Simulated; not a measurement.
# Direct or indirect: SnSeS sheet (P3m1)

```
Sn Se S
1.0
     3.78735    0.00000    0.00000
    -1.89367    3.27994    0.00000
     0.00000    0.00000   29.69377
Sn Se S
1 1 1
Cartesian
  0.0000 0.0000 9.5804
  0.0000 2.1866 7.9653
  1.8937 1.0933 11.0379
```

Method: PBE, independent particles, without spin-orbit coupling, line width 0.15 eV (Gaussian). The band structure gives a fundamental gap of 0.97 eV. The spectrum of vertical transitions near the edge:

| E (eV) | absorbance (%), E ∥ xy |
| --- | --- |
| 0.48 | 0.00 |
| 0.60 | 0.00 |
| 0.72 | 0.00 |
| 0.84 | 0.00 |
| 0.96 | 0.00 |
| 1.08 | 0.00 |
| 1.20 | 0.03 |
| 1.32 | 0.22 |
| 1.44 | 0.54 |
| 1.56 | 0.90 |
| 1.68 | 1.40 |
| 1.80 | 1.84 |
| 1.92 | 2.01 |
| 2.04 | 2.05 |
| 2.16 | 2.09 |
| 2.28 | 2.15 |
| 2.40 | 2.38 |
| 2.52 | 3.31 |
| 2.64 | 4.43 |

(1) Is the gap direct or indirect, and about where do vertical transitions set in?

Answers

(1) Indirect, by the band path, whose least direct gap is 1.36 eV. The curves fit this: they stay near zero above 0.97 eV and rise only from about 1.4 eV, though a forbidden direct transition would look alike. Lines are broadened by 0.15 eV, which spreads the edge, and phonons, which would give weak absorption from the fundamental gap up, are left out.

Note: cells built here by substitution need not match a known phase.

What the underlying runs cost (PBE, SnSeS, 3 atoms, k-mesh 8×8×1, cutoff 420 eV), all on 4 threads of AMD EPYC 9R45 (Zen 5), shared host:

| run | dense mesh | wall time |
| --- | --- | --- |
| cell relaxation | – | 7.7 s |
| SCF and bands | – | 4.5 s |
| SCF and optical response | 15×15×1 | 20 s |

[Logs are printed without paths, hosts, clocks, repeated set-up lines and the standing remarks that a program may print on its own settings, such as how far it seeks lower states.]
